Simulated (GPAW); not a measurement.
# Optical response of CdS (Hawleyite)

Aim: the dielectric function of CdS (Hawleyite), and the optical constants that follow from it.

Program: GPAW 26.7.0. Level of theory: DFT, LDA, plane-wave PAW (GPAW data sets), scalar-relativistic, RPA, optical limit. Results are calculated unless marked as measured.

## Step 1: Starting point

The structure is cubic, space group F-43m (No. 216). The conventional cell has a = 5.833 Å, b = 5.833 Å, c = 5.833 Å, α = 90.00°, β = 90.00°, γ = 90.00°. Nearest to Cd lie 4 S at 2.53 Å. Nearest to S lie 4 Cd at 2.53 Å. Farther neighbours and most contacts between anions are not listed.

Coordinates:

```
Cd S
1.0
     0.00000    2.91650    2.91650
     2.91650    0.00000    2.91650
     2.91650    2.91650    0.00000
Cd S
1 1
Direct
  0.00000 0.00000 0.00000
  0.75000 0.75000 0.75000
```

## Step 2: Dielectric function, RPA

Transitions between filled and empty bands, summed over the zone, give the optical response, so mesh, band count and broadening shape it.

The induced potential is part of this response.

Contents of df.py:

```python
from gpaw.response.df import DielectricFunction

df = DielectricFunction('full.gpw', frequencies={'type': 'nonlinear', 'domega0': 0.03, 'omega2': 8},
                        ecut=50,
                        eta=0.15,
                        nbands=34,
                        txt='df.txt')
for direction in ['x', 'z']:
    df.get_dielectric_function(xc='RPA', direction=direction, filename=f'df_{direction}.csv')
```

The run is started by

```sh
$ OMP_NUM_THREADS=1 python df.py
```

The log of the run:

```text
Using integrator: PointIntegrator
NonLinearFrequencyDescriptor(from 0.000 to 47.973 eV, 460 points)
Nonperiodic BCs:  [False False False]
Using integrator: PointIntegrator
NonLinearFrequencyDescriptor(from 0.000 to 47.973 eV, 460 points)
Nonperiodic BCs:  [False False False]

Calculating chi0 body with:
    Ground state adapter containing:
    Number of spins: 1
    Number of kpoints: 1000
    Number of irreducible kpoints: 47
    Number of completely occupied states: 9
    Number of partially occupied states: 9

    Linear response parametrization:
    q_c: [0.0, 0.0, 0.0]
    Number of frequency points: 460
    Planewave cutoff: 50.0
    Number of bands: 34
    Number of planewaves: 51
    Broadening (eta): 0.15

Integrating chi0 body.

Symmetries of q_c:
    Direct symmetries (Uq -> q): 24
    Indirect symmetries (TUq -> q): 24
In total 48 allowed symmetries.

47 groups of equivalent kpoints. 95.3% reduction.

Integral kind: spectral function

Calculating chi0 optical extensions with:
    Ground state adapter containing:
    Number of spins: 1
    Number of kpoints: 1000
    Number of irreducible kpoints: 47
    Number of completely occupied states: 9
    Number of partially occupied states: 9

    Linear response parametrization:
    Number of frequency points: 460
    Planewave cutoff: 50.0
    Number of bands: 34
    Number of planewaves: 51
    Broadening (eta): 0.15
Integrating chi0 head and wings.

Symmetries of q_c:
    Direct symmetries (Uq -> q): 24
    Indirect symmetries (TUq -> q): 24
In total 48 allowed symmetries.

47 groups of equivalent kpoints. 95.3% reduction.

Integral kind: spectral function wings
```

Elapsed: 21 s, on 1 thread of Intel Xeon at 2.50GHz (Skylake/Cascade Lake), shared host; peak memory 0.28 GiB.

Numbers from this step:

```
electronic dielectric constant ε∞, mean over x, y and z (by symmetry where fewer were run) : 6.911
main peak of Im epsilon, first axis                                                        : 5.828 eV
```

Some rows of df_x.csv (energy; Re and Im without local fields; Re and Im with them):

```text
0.000000, 7.548439, 0.000000, 6.910813, 0.000000
0.429336, 7.825378, 0.276142, 7.185676, 0.275332
0.878195, 7.017497, 2.158734, 6.357187, 2.177607
1.347938, 7.779952, 0.960425, 7.086313, 0.950014
1.840057, 6.750906, 1.666795, 6.003480, 1.657747
2.356191, 7.209443, 1.959165, 6.386844, 1.916026
2.898142, 7.440243, 3.268938, 6.542826, 3.157165
3.467895, 8.138778, 4.319990, 7.094615, 3.971661
4.067647, 5.492283, 5.925969, 4.598239, 5.574517
4.699832, 6.538627, 4.808984, 5.020234, 4.189618
5.367152, 6.315778, 7.070688, 4.674569, 5.573358
6.072622, 1.544052, 8.169676, 1.214324, 6.205384
6.819608, 1.705995, 7.228385, 1.623871, 4.572678
7.611886, -2.053034, 6.602749, -0.118178, 5.308415
8.453705, -2.813678, 3.494854, -1.658807, 3.963134
9.349861, -1.558872, 2.155167, -1.088658, 2.224592
10.305790, -0.746691, 1.721153, -0.396715, 1.581103
11.327680, -0.692465, 1.654319, -0.130742, 1.515213
12.422601, -0.513765, 1.150029, -0.091062, 1.200403
13.598673, -0.008073, 0.897722, 0.228070, 0.845495
```

The Im ε, E ∥ x or z has structure finer than the step of the table below, so its rows give means over 0.5 eV, whole bins alone (the curve runs from 0 to 14.0 eV). Peaks (eV: height): 0.85: 2.25, 1.63: 2.87, 3.64: 5.50, 4.07: 5.57, 5.82: 7.00, 7.50: 5.72.

Values under the direct gap are tails of Lorentzian lines. Im ε, E ∥ x or z against photon energy; means over each step:

```
photon energy (eV)  Im ε, E ∥ x or z
               0.5             0.530
               1.0              1.38
               1.5              1.82
               2.0              1.80
               2.5              2.29
               3.0              3.20
               3.5              4.25
               4.0              4.90
               4.5              4.14
               5.0              4.93
               5.5              6.11
               6.0              6.35
               6.5              4.72
               7.0              4.78
               7.5              5.34
               8.0              4.71
               8.5              3.76
               9.0              2.55
               9.5              1.99
              10.0              1.65
              10.5              1.51
              11.0              1.43
              11.5              1.44
              12.0              1.19
              12.5              1.14
              13.0             0.959
              13.5             0.836
```

Table of Re ε, E ∥ x or z by photon energy:

```
photon energy (eV)  Re ε, E ∥ x or z
               0.0              6.91
               0.5              7.30
               1.0              5.86
               1.5              7.50
               2.0              6.20
               2.5              6.85
               3.0              6.47
               3.5              7.07
               4.0              5.36
               4.5              3.86
               5.0              4.39
               5.5              4.16
               6.0              1.47
               6.5             0.937
               7.0              1.39
               7.5             0.435
               8.0            -0.448
               8.5             -1.71
               9.0             -1.16
               9.5             -1.02
              10.0            -0.580
              10.5            -0.395
              11.0            -0.233
              11.5            -0.207
              12.0            -0.246
              12.5            -0.127
              13.0            -0.148
              13.5             0.157
```

The reflectivity at normal incidence, E ∥ x or z has structure finer than the step of the table below, so its rows give means over 0.5 eV, whole bins alone (the curve runs from 0 to 14.0 eV). Peaks (eV: height): 0.75: 22.6, 1.56: 22.8, 3.64: 26.5, 5.87: 31.3, 8.52: 40.1, 11.94: 23.2.

Table of reflectivity at normal incidence, E ∥ x or z by photon energy; means over each step:

photon energy (eV), reflectivity at normal incidence, E ∥ x or z (%) and a bar from the least value:
```
      0.5       21.3 #########
      1.0       19.5 #######
      1.5       21.2 #########
      2.0       19.4 #######
      2.5       21.0 #########
      3.0       22.1 ##########
      3.5       24.3 #############
      4.0       24.0 ############
      4.5       21.2 #########
      5.0       23.8 ############
      5.5       27.3 ################
      6.0       30.5 ####################
      6.5       26.1 ###############
      7.0       25.2 ##############
      7.5       30.2 ####################
      8.0       32.7 #######################
      8.5       38.8 ##############################
      9.0       36.3 ###########################
      9.5       34.3 #########################
     10.0       28.4 ##################
     10.5       24.4 #############
     11.0       21.5 #########
     11.5       21.4 #########
     12.0       21.8 ##########
     12.5       19.2 ######
     13.0       19.9 #######
     13.5       13.8
```

The loss function −Im 1/ε at q → 0, E ∥ x or z has structure finer than the step of the table below, so its rows give means over 0.5 eV, whole bins alone (the curve runs from 0 to 14.0 eV). Peaks (eV: height): 13.43: 1.26.

Values under the direct gap are tails of Lorentzian lines. Loss function −Im 1/ε at q → 0, E ∥ x or z against energy loss; means over each step:

```
energy loss (eV)  loss function −Im 1/ε at q → 0, E ∥ x or z
             0.5                                     0.00935
             1.0                                      0.0317
             1.5                                      0.0367
             2.0                                      0.0432
             2.5                                      0.0470
             3.0                                      0.0622
             3.5                                      0.0711
             4.0                                       0.103
             4.5                                       0.118
             5.0                                       0.111
             5.5                                       0.113
             6.0                                       0.149
             6.5                                       0.203
             7.0                                       0.192
             7.5                                       0.183
             8.0                                       0.209
             8.5                                       0.228
             9.0                                       0.320
             9.5                                       0.409
            10.0                                       0.541
            10.5                                       0.627
            11.0                                       0.687
            11.5                                       0.681
            12.0                                       0.818
            12.5                                       0.872
            13.0                                        1.04
            13.5                                        1.16
```

The refractive index n and extinction k by photon energy:

```
photon energy (eV)      n       k
               0.0   2.63       0
               0.5   2.70  0.0710
               1.0   2.43   0.262
               1.5   2.76   0.350
               2.0   2.52   0.360
               2.5   2.65   0.431
               3.0   2.62   0.609
               3.5   2.77   0.775
               4.0   2.55    1.06
               4.5   2.15   0.878
               5.0   2.37    1.11
               5.5   2.43    1.31
               6.0   2.00    1.59
               6.5   1.69    1.39
               7.0   1.80    1.35
               7.5   1.75    1.63
               8.0   1.45    1.60
               8.5   1.10    1.70
               9.0  0.913    1.41
               9.5  0.774    1.27
              10.0  0.767    1.08
              10.5  0.756   0.983
              11.0  0.764   0.903
              11.5  0.789   0.911
              12.0  0.690   0.850
              12.5  0.720   0.804
              13.0  0.634   0.742
              13.5  0.694   0.569
```

Optical constants at common wavelengths, from n + ik = √ε:

```
wavelength (nm)     n      k  R (%)     1/α
           1550  2.72  0.374   22.2  329 nm
            633  2.52  0.357   19.5  141 nm
            532  2.55  0.386   20.0  110 nm
            405  2.62  0.642   22.5   50 nm
            365  2.70  0.622   23.2   47 nm
            308  2.52  1.103   25.9   22 nm
            193  1.70  1.421   27.0   11 nm
```

Below the direct gap, k and the depth come from the tails of the Lorentzian lines, not from transitions.

Rows near the edge hang on the gap, which this functional as a rule makes too small, and phonon-assisted absorption is left out.

## Step 3: Outcome

| Item | Value |
| --- | --- |
| electronic dielectric constant ε∞, mean over x, y and z (by symmetry where fewer were run) (RPA) | 6.91 |
| main peak of Im epsilon, first axis | 5.83 eV |

What this shows: At this level (LDA, RPA) CdS has ε∞ = 6.91 and n = 2.72 at 1550 nm, and Im ε peaks at 5.8 eV. Local fields change the static value along x from 7.55 to 6.91 (-8 %). Distinct maxima of Im ε, read by a parabola through the highest points, lie at 3.66 eV (5.5), 4.05 eV (5.6), 5.83 eV (7.0) and 7.48 eV (5.7). Excitons and phonon-assisted transitions are missing; LDA gaps are as a rule too small, which pulls the onset down and ε∞ up. The sum runs over mesh points, so small or evenly spaced maxima can still be ripples of the mesh. In this version of GPAW the matrix elements of the optical limit are incomplete, which can lower ε − 1 by up to a tenth where first-row anions or d states rule, and shift it by more in d metals.

[Machine, clock and banner lines and Python warnings are left out of the logs.]

[Logs are printed without paths, hosts, clocks, repeated set-up lines and the standing remarks that a program may print on its own settings, such as how far it seeks lower states.]

[Hosts, paths, dates, database ids (printed as entryN), source tags and the programs' standing remarks are cut or masked in the printed files.]
